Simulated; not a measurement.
# Hyperfine shifts in LiMnPO4 from spin-polarised DFT

Wanted: contact shifts and dipolar anisotropies of 7Li, 31P and 17O in paramagnetic LiMnPO4 at 320 K.

Calculated with an electronic-structure code; DFT, r2SCAN, plane-wave PAW, default files (PAW set soft_2), collinear spin, scalar-relativistic.

### 1. Starting point

The structure is hexagonal, space group P6_222 (No. 180). The conventional cell has a = 5.311 Å, b = 5.311 Å, c = 13.449 Å, α = 90.00°, β = 90.00°, γ = 120.00°. Mn has 4 O at 2.04 Å nearest. Nearest to P lie 4 O at 1.55 Å. Nearest to O lie 1 P at 1.55 Å and 1 Mn at 2.04 Å and 1 Li at 2.07 Å. Nearest to Li lie 4 O at 2.07 Å. Farther neighbours and most contacts between anions are not listed.

The cell is a computed entry of the Materials Project; it need not be the form that is stable at ambient conditions. The atoms were relaxed beforehand at this level of theory at fixed cell, with all moments parallel.

### 2. All moments parallel

The hyperfine field is read from the state with all Mn moments parallel, which stands for the saturated paramagnet.

input.yaml

```yaml
crystal:
  lattice:
    - [5.3109171079, 0.0, 0.0]
    - [-2.655458554, 4.5993891329, 0.0]
    - [0.0, 0.0, 13.4487965]
  atoms:
    - { symbol: Mn, position: [0.5, 0.0, 0.0], spin: 5.0 }
    - { symbol: Mn, position: [0.5, 0.5, 0.3333333333], spin: 5.0 }
    - { symbol: Mn, position: [0.0, 0.5, 0.6666666667], spin: 5.0 }
    - { symbol: P, position: [0.5, 0.0, 0.5] }
    - { symbol: P, position: [0.5, 0.5, 0.8333333333] }
    - { symbol: P, position: [0.0, 0.5, 0.1666666667] }
    - { symbol: O, position: [0.7731854771, 0.1811960684, 0.5645837985] }
    - { symbol: O, position: [0.8188039316, 0.2268145229, 0.1020828681] }
    - { symbol: O, position: [0.7731854771, 0.5919894087, 0.7687495348] }
    - { symbol: O, position: [0.8188039316, 0.5919894087, 0.2312504652] }
    - { symbol: O, position: [0.4080105913, 0.2268145229, 0.8979171319] }
    - { symbol: O, position: [0.4080105913, 0.1811960684, 0.4354162015] }
    - { symbol: O, position: [0.5919894087, 0.7731854771, 0.8979171319] }
    - { symbol: O, position: [0.5919894087, 0.8188039316, 0.4354162015] }
    - { symbol: O, position: [0.2268145229, 0.4080105913, 0.7687495348] }
    - { symbol: O, position: [0.1811960684, 0.4080105913, 0.2312504652] }
    - { symbol: O, position: [0.2268145229, 0.8188039316, 0.5645837985] }
    - { symbol: O, position: [0.1811960684, 0.7731854771, 0.1020828681] }
    - { symbol: Li, position: [0.0, 0.0, 0.8333333333] }
    - { symbol: Li, position: [0.0, 0.0, 0.5] }
    - { symbol: Li, position: [0.0, 0.0, 0.1666666667] }
magnetization:
  spin_polarized: true
kpoints:
  mp_grid: { grid: [5, 5, 2] }
scf:
  lower_state_search: "off"
  occupations: { method: fermi_dirac, width: 0.02 }
hamiltonian:
  xc: r2scan
output:
  efg:
    contact_densities: true
    quadrupole_moments_barn: { Mn: 0.33, O: -0.02558, Li: -0.0401 }
  forces: false
  write_density: true
  write_potential: true
  elf: true
  volumetric_format: npy
```

Launch:

```bash
$ dft run input.yaml --threads 4 --pin off --max-ram 16384MiB --backend cpu --events-out ev --progress --plain --runs-dir out
```

Numbers of over 12 decimals in the logs are rounded to 6 here.

Log:

```text
[a pick of lines, long numbers rounded; other set-up, energy and force rows are left out]
Functional definition: r2SCAN
Crystal: 21 atoms, lattice volume = 328.513 Å³
Basis set: ecut = 500 eV, 8353 PW (Γ), exchange–correlation on 160×160×400 points (64 copies of the dense FFT grid, shifted against one another)
Symmetry: 12 space group operations
Magnetic group: BNS 180.167 (UNI 1397), of the structure as read, at distance tolerance 6.9e-5 Å
k-points: 10 of 50
Functional: x = r2scan, c = r2scan; τ floored in thin density (d = 2e-4 eV/Å³)
SCF iter   1: F=-21184.002315 eV  HF=-21470.598899 eV  |F-HF|=2.87e2  |Δ(HF+E_count)|=         —  Δρ=2.12e-1 (↑7.75e-2 ↓2.12e-1)  dr2=3.14e2  dr2_τ=9.58e-1  dr2_m=1.56e1  M=10.025 μB ∫|m|=10.055 μB  β_m=0.30  ethr=3.10e-3  ⟨swp⟩=6.8  Hψ=8880  notcnv=0  defer=67
preconditioner: auto → Kerker (q_TF=auto, 2.370 Å⁻¹)  [metal: Δε(μ)=0.008 eV  Ē_g=14.497 eV  σ=0.020 eV  W_gap=0.09  n_scr=70 (ndim 8)  ℏωp=21.6 eV  f_vac=0.113  D(μ)=20.57/eV (n_scr^D=212)]
SCF iter   2: F=-21435.730526 eV  HF=-21448.103679 eV  |F-HF|=1.24e1  |Δ(HF+E_count)|=    2.25e1  Δρ=4.19e-2 (↑3.90e-2 ↓4.19e-2)  dr2=2.07e1  dr2_τ=8.03e-1  dr2_m=1.63e-1  M=15.000 μB ∫|m|=15.006 μB  β_m=0.30  ethr=3.10e-3  ⟨swp⟩=4.6  Hψ=4624  notcnv=0  defer=339  κ⁻¹=1.0e0(r=1)
preconditioner: auto → Resta (q_TF=auto, 2.370 Å⁻¹)  ε∞=3.0  [insulator: Δε(μ)=3.471 eV  Ē_g=15.420 eV  σ=0.020 eV  W_gap=1.00  n_scr=70 (ndim 8)  ℏωp=21.6 eV  f_vac=0.108  D(μ)=0.00/eV (n_scr^D=0)  ε∞_Penn≈3.0]
SCF iter   3: F=-21443.209988 eV  HF=-21445.006628 eV  |F-HF|=1.80e0  |Δ(HF+E_count)|=    3.10e0  Δρ=2.22e-2 (↑2.08e-2 ↓2.22e-2)  dr2=6.12e0  dr2_τ=8.85e-2  dr2_m=9.36e-2  M=15.000 μB ∫|m|=15.009 μB  β_m=1.20  ethr=3.10e-3  ⟨swp⟩=3.2  Hψ=3859  notcnv=0  defer=336
SCF iter   4: F=-21444.783574 eV  HF=-21444.941547 eV  |F-HF|=1.58e-1  |Δ(HF+E_count)|=   6.51e-2  Δρ=1.39e-2 (↑1.39e-2 ↓1.38e-2)  dr2=2.49e0  dr2_τ=3.09e-2  dr2_m=5.03e-3  M=15.000 μB ∫|m|=15.044 μB  β_m=1.20  ethr=3.10e-3  ⟨swp⟩=3.5  Hψ=3668  notcnv=0  defer=328  κ⁻¹=1.0e0(r=1)
SCF iter   5: F=-21445.377338 eV  HF=-21445.242410 eV  |F-HF|=1.35e-1  |Δ(HF+E_count)|=   3.01e-1  Δρ=7.80e-3 (↑7.80e-3 ↓7.73e-3)  dr2=5.56e-1  dr2_τ=8.45e-3  dr2_m=1.25e-2  M=15.000 μB ∫|m|=15.052 μB  β_m=1.20  ethr=1.77e-3  ⟨swp⟩=3.2  Hψ=3188  notcnv=0  defer=328  κ⁻¹=8.9e-2(r=2)
SCF iter   6: F=-21445.449000 eV  HF=-21445.397523 eV  |F-HF|=5.15e-2  |Δ(HF+E_count)|=   1.55e-1  Δρ=4.59e-3 (↑4.59e-3 ↓3.66e-3)  dr2=1.56e-1  dr2_τ=2.25e-3  dr2_m=6.69e-3  M=15.000 μB ∫|m|=15.045 μB  β_m=1.20  ethr=3.95e-4  ⟨swp⟩=3.8  Hψ=3103  notcnv=0  defer=328  κ⁻¹=5.9e-2(r=3)
SCF iter   7: F=-21445.456705 eV  HF=-21445.452833 eV  |F-HF|=3.87e-3  |Δ(HF+E_count)|=   5.53e-2  Δρ=1.68e-3 (↑1.68e-3 ↓1.61e-3)  dr2=4.32e-2  dr2_τ=5.01e-4  dr2_m=8.37e-5  M=15.000 μB ∫|m|=15.037 μB  β_m=1.20  ethr=1.11e-4  ⟨swp⟩=3.2  Hψ=3330  notcnv=0  defer=328  κ⁻¹=4.0e-3(r=4)
SCF iter   8: F=-21445.464036 eV  HF=-21445.458402 eV  |F-HF|=5.63e-3  |Δ(HF+E_count)|=   5.57e-3  Δρ=7.46e-4 (↑7.08e-4 ↓7.46e-4)  dr2=5.90e-3  dr2_τ=1.09e-4  dr2_m=3.54e-4  M=15.000 μB ∫|m|=15.036 μB  β_m=1.20  ethr=3.06e-5  ⟨swp⟩=3.8  Hψ=3121  notcnv=0  defer=328  κ⁻¹=1.7e-3(r=5)
SCF iter   9: F=-21445.464772 eV  HF=-21445.461416 eV  |F-HF|=3.36e-3  |Δ(HF+E_count)|=   3.01e-3  Δρ=5.18e-4 (↑4.96e-4 ↓5.18e-4)  dr2=1.88e-3  dr2_τ=5.45e-5  dr2_m=4.76e-6  M=15.000 μB ∫|m|=15.037 μB  β_m=1.20  ethr=4.19e-6  ⟨swp⟩=2.2  Hψ=3125  notcnv=0  defer=328  κ⁻¹=1.7e-4(r=6)
SCF iter  10: F=-21445.465192 eV  HF=-21445.464434 eV  |F-HF|=7.58e-4  |Δ(HF+E_count)|=   3.02e-3  Δρ=2.00e-4 (↑2.00e-4 ↓1.95e-4)  dr2=3.44e-4  dr2_τ=8.16e-6  dr2_m=2.37e-6  M=15.000 μB ∫|m|=15.037 μB  β_m=1.20  ethr=1.33e-6  ⟨swp⟩=3.0  Hψ=3521  notcnv=0  defer=328  κ⁻¹=7.4e-5(r=7)
SCF iter  11: F=-21445.465234 eV  HF=-21445.465280 eV  |F-HF|=4.53e-5  |Δ(HF+E_count)|=   8.46e-4  Δρ=9.26e-5 (↑9.26e-5 ↓6.34e-5)  dr2=5.51e-5  dr2_τ=1.25e-6  dr2_m=3.27e-6  M=15.000 μB ∫|m|=15.037 μB  β_m=1.20  ethr=2.44e-7  ⟨swp⟩=2.5  Hψ=3454  notcnv=0  defer=328  κ⁻¹=7.1e-6(r=8)
SCF iter  12: F=-21445.465148 eV  HF=-21445.465150 eV  |F-HF|=2.44e-6  |Δ(HF+E_count)|=   1.30e-4  Δρ=5.21e-5 (↑5.21e-5 ↓4.35e-5)  dr2=2.20e-5  dr2_τ=4.30e-7  dr2_m=2.58e-7  M=15.000 μB ∫|m|=15.037 μB  β_m=1.20  ethr=3.91e-8  ⟨swp⟩=2.2  Hψ=3000  notcnv=0  defer=328  κ⁻¹=1.8e-6(r=8)
SCF iter  13: F=-21445.465156 eV  HF=-21445.465150 eV  |F-HF|=5.30e-6  |Δ(HF+E_count)|=   8.65e-8  Δρ=1.58e-5 (↑1.51e-5 ↓1.58e-5)  dr2=2.80e-6  dr2_τ=5.77e-8  dr2_m=5.53e-8  M=15.000 μB ∫|m|=15.037 μB  β_m=1.20  ethr=1.56e-8  ⟨swp⟩=2.3  Hψ=3153  notcnv=0  defer=328  κ⁻¹=5.0e-6(r=8)
SCF iter  14: F=-21445.465157 eV  HF=-21445.465156 eV  |F-HF|=8.04e-7  |Δ(HF+E_count)|=   5.72e-6  Δρ=1.08e-5 (↑1.08e-5 ↓7.06e-6)  dr2=6.65e-7  dr2_τ=9.07e-9  dr2_m=3.62e-8  M=15.000 μB ∫|m|=15.037 μB  β_m=1.20  ethr=1.98e-9  ⟨swp⟩=2.4  Hψ=3149  notcnv=0  defer=328  κ⁻¹=2.0e-6(r=8)
SCF iter  15: F=-21445.465157 eV  HF=-21445.465156 eV  |F-HF|=4.06e-7  |Δ(HF+E_count)|=   4.52e-7  Δρ=7.51e-6 (↑7.51e-6 ↓4.72e-6)  dr2=3.14e-7  dr2_τ=3.91e-9  dr2_m=1.35e-8  M=15.000 μB ∫|m|=15.037 μB  β_m=1.20  ethr=4.71e-10  ⟨swp⟩=2.5  Hψ=2679  notcnv=0  defer=328  κ⁻¹=1.4e-6(r=8)
[...]
atom   3  Mn V_zz =    -4.416472   η = 0.5582   by run symmetry: allowed   C_q = -35.2406 MHz
            electrostatic potential = -3023.246650 V   contact ρ = 87686.054995 e/Å³   contact ρ_s (e/Å³): all electrons -3.764519, valence +6.512266
  atom   4  P  V_zz =    +0.749815   η = 0.8623   by run symmetry: allowed
            electrostatic potential = -1485.631173 V   contact ρ = 15981.993621 e/Å³   contact ρ_s (e/Å³): all electrons +0.780057, valence +0.747853
  atom   5  P  V_zz =    +0.749815   η = 0.8623   by run symmetry: allowed
            electrostatic potential = -1485.631173 V   contact ρ = 15981.993616 e/Å³   contact ρ_s (e/Å³): all electrons +0.780058, valence +0.747853
  atom   6  P  V_zz =    +0.749815   η = 0.8623   by run symmetry: allowed
            electrostatic potential = -1485.631173 V   contact ρ = 15981.993616 e/Å³   contact ρ_s (e/Å³): all electrons +0.780058, valence +0.747853
  atom   7  O  V_zz =    +9.760196   η = 0.1464   by run symmetry: allowed   C_q = -6.0369 MHz
            electrostatic potential = -617.902731 V   contact ρ = 2150.301894 e/Å³   contact ρ_s (e/Å³): all electrons +0.562176, valence +0.622242
  atom   8  O  V_zz =    +9.760196   η = 0.1464   by run symmetry: allowed   C_q = -6.0369 MHz
            electrostatic potential = -617.902731 V   contact ρ = 2150.301894 e/Å³   contact ρ_s (e/Å³): all electrons +0.562176, valence +0.622242
  atom   9  O  V_zz =    +9.760196   η = 0.1464   by run symmetry: allowed   C_q = -6.0369 MHz
            electrostatic potential = -617.902731 V   contact ρ = 2150.301894 e/Å³   contact ρ_s (e/Å³): all electrons +0.562176, valence +0.622242
  atom  10  O  V_zz =    +9.760196   η = 0.1464   by run symmetry: allowed   C_q = -6.0369 MHz
            electrostatic potential = -617.902731 V   contact ρ = 2150.301894 e/Å³   contact ρ_s (e/Å³): all electrons +0.562176, valence +0.622242
  atom  11  O  V_zz =    +9.760196   η = 0.1464   by run symmetry: allowed   C_q = -6.0369 MHz
            electrostatic potential = -617.902731 V   contact ρ = 2150.301894 e/Å³   contact ρ_s (e/Å³): all electrons +0.562176, valence +0.622242
  atom  12  O  V_zz =    +9.760196   η = 0.1464   by run symmetry: allowed   C_q = -6.0369 MHz
            electrostatic potential = -617.902731 V   contact ρ = 2150.301894 e/Å³   contact ρ_s (e/Å³): all electrons +0.562176, valence +0.622242
  atom  13  O  V_zz =    +9.760196   η = 0.1464   by run symmetry: allowed   C_q = -6.0369 MHz
            electrostatic potential = -617.902731 V   contact ρ = 2150.301894 e/Å³   contact ρ_s (e/Å³): all electrons +0.562176, valence +0.622242
  atom  14  O  V_zz =    +9.760196   η = 0.1464   by run symmetry: allowed   C_q = -6.0369 MHz
            electrostatic potential = -617.902731 V   contact ρ = 2150.301894 e/Å³   contact ρ_s (e/Å³): all electrons +0.562176, valence +0.622242
  atom  15  O  V_zz =    +9.760196   η = 0.1464   by run symmetry: allowed   C_q = -6.0369 MHz
            electrostatic potential = -617.902731 V   contact ρ = 2150.301894 e/Å³   contact ρ_s (e/Å³): all electrons +0.562176, valence +0.622242
  atom  16  O  V_zz =    +9.760196   η = 0.1464   by run symmetry: allowed   C_q = -6.0369 MHz
            electrostatic potential = -617.902731 V   contact ρ = 2150.301894 e/Å³   contact ρ_s (e/Å³): all electrons +0.562176, valence +0.622242
  atom  17  O  V_zz =    +9.760196   η = 0.1464   by run symmetry: allowed   C_q = -6.0369 MHz
            electrostatic potential = -617.902731 V   contact ρ = 2150.301894 e/Å³   contact ρ_s (e/Å³): all electrons +0.562176, valence +0.622242
  atom  18  O  V_zz =    +9.760196   η = 0.1464   by run symmetry: allowed   C_q = -6.0369 MHz
            electrostatic potential = -617.902731 V   contact ρ = 2150.301894 e/Å³   contact ρ_s (e/Å³): all electrons +0.562176, valence +0.622242
  atom  19  Li V_zz =    -0.184550   η = 0.0089   by run symmetry: allowed   C_q = +0.1789 MHz
            electrostatic potential = -166.010246 V   contact ρ = 93.979262 e/Å³   contact ρ_s (e/Å³): all electrons -0.000226, valence -0.000453
  atom  20  Li V_zz =    -0.184550   η = 0.0089   by run symmetry: allowed   C_q = +0.1789 MHz
            electrostatic potential = -166.010246 V   contact ρ = 93.979269 e/Å³   contact ρ_s (e/Å³): all electrons -0.000224, valence -0.000453
  atom  21  Li V_zz =    -0.184550   η = 0.0089   by run symmetry: allowed   C_q = +0.1789 MHz
            electrostatic potential = -166.010246 V   contact ρ = 93.979262 e/Å³   contact ρ_s (e/Å³): all electrons -0.000226, valence -0.000453
--- Band table (eV; the first three rows and the last of 20) ---
  k-point 0 ↑: bands = ["-80.8053", "-80.8053", "-80.8053", "-48.3619", "-48.3619", "-48.3619", "-48.3073", "-48.3073", "-48.3073", "-48.2502", "-48.2502", "-48.2502", "-42.9782", "-42.9781", "-42.9781", "-19.5477", "-19.5128", "-19.5128", "-17.2795", "-17.2795", "-17.2781", "-16.9938", "-16.9938", "-16.9278", "-16.8031", "-16.8021", "-16.8021", "-6.6510", "-6.3449", "-6.3449", "-4.1401", "-4.1401", "-4.1221", "-3.89 [...]
  k-point 1 ↑: bands = ["-80.8053", "-80.8053", "-80.8053", "-48.3619", "-48.3619", "-48.3619", "-48.3073", "-48.3073", "-48.3073", "-48.2502", "-48.2502", "-48.2502", "-42.9782", "-42.9782", "-42.9781", "-19.5363", "-19.5363", "-19.5008", "-17.2800", "-17.2786", "-17.2786", "-17.0161", "-16.9497", "-16.9497", "-16.8028", "-16.8028", "-16.8018", "-6.5558", "-6.5558", "-6.2253", "-4.1444", "-4.1292", "-4.1292", "-4.00 [...]
  k-point 2 ↑: bands = ["-80.8053", "-80.8053", "-80.8053", "-48.3619", "-48.3619", "-48.3619", "-48.3073", "-48.3073", "-48.3073", "-48.2502", "-48.2502", "-48.2502", "-42.9782", "-42.9781", "-42.9781", "-19.5347", "-19.5112", "-19.5014", "-17.3062", "-17.2968", "-17.2813", "-16.9785", "-16.9670", "-16.9195", "-16.8340", "-16.8193", "-16.8106", "-6.5442", "-6.3222", "-6.2790", "-4.2489", "-4.2361", "-4.1201", "-3.85 [...]
  k-point 9 ↓: bands = ["-74.3706", "-74.3706", "-74.3706", "-42.9773", "-42.9773", "-42.9773", "-41.9772", "-41.9772", "-41.9772", "-41.9117", "-41.9117", "-41.9116", "-41.8343", "-41.8343", "-41.8343", "-19.4069", "-19.4053", "-19.3868", "-17.2394", "-17.2294", "-17.1894", "-16.8599", "-16.8283", "-16.8087", "-16.7665", "-16.7536", "-16.7334", "-6.0700", "-6.0700", "-5.9667", "-4.1471", "-4.1336", "-3.8421", "-3.64 [...]
[key lines of the parts left out:]
SCF converged after 16 iterations
Magnetization: 15.0000 μB (78.0000 up, 63.0000 down)
Free energy (F): -21445.465157 eV
Fermi energy:    4.553027 eV
```

It took 79 s on 4 threads of Arm Neoverse V1, shared host; peak memory 2 GiB; 5.1 min of CPU time.

The cell holds 15.00 μB on 3 Mn, so S = 2.50. The contact field is B = (2μ₀/3) μB ρ_s, 7.769 T for 1 e/Å³, and A_iso = γB/(2πS) sums over all ions. The valence part leaves out the polarisation of the shells that the files keep in the core (H has none; for Li and Na most or all inner electrons count as valence):

```tsv
site	atom	atoms in cell	links to Mn	field (T)	valence part (T)	A_iso (MHz)
Li	19	3	4 Mn through links of 115° (4)	-0.00175	-0.00352	-0.0116
P	4	3	4 Mn through links of 151° (4)	6.06	5.81	41.8
O	7	12	bonded to 1 Mn at 2.04 Å	4.37	4.83	-10.1
```

Spin density in the ac plane at fractional y = 0.000, with atoms of Mn and P and Li within 0.2 Å of it.

Ten even steps from '_' (0.0 e/Å³) to '@' (6.2 e/Å³), each cell a mean:
```
____________::**==..__________
______________________________
______________________________
______________________________
______________________________
______________________________
______________________________
______________________________
______________________________
______________________________
______________________________
______________________________
______________________________
______________________________
______________________________
______________________________
______________________________
______________________________
______________________________
______________________________
______________________________
______________________________
______________....____________
____________==@@##..__________
```
Columns run along a (5.3 Å), rows up along c (13.4 Å). Atoms in or near the plane, at fractional coordinates: Mn at (0.50, 0.00), P at (0.50, 0.50), Li at (0.00, 0.83), Li at (0.00, 0.50), Li at (0.00, 0.17).

(Part 1 of 2 ends here.)

[Logs are printed without paths, hosts, clocks, repeated set-up lines and the standing remarks that a program may print on its own settings, such as how far it seeks lower states.]

[Hosts, paths, dates, database ids (printed as entryN), source tags and the programs' standing remarks are cut or masked in the printed files.]
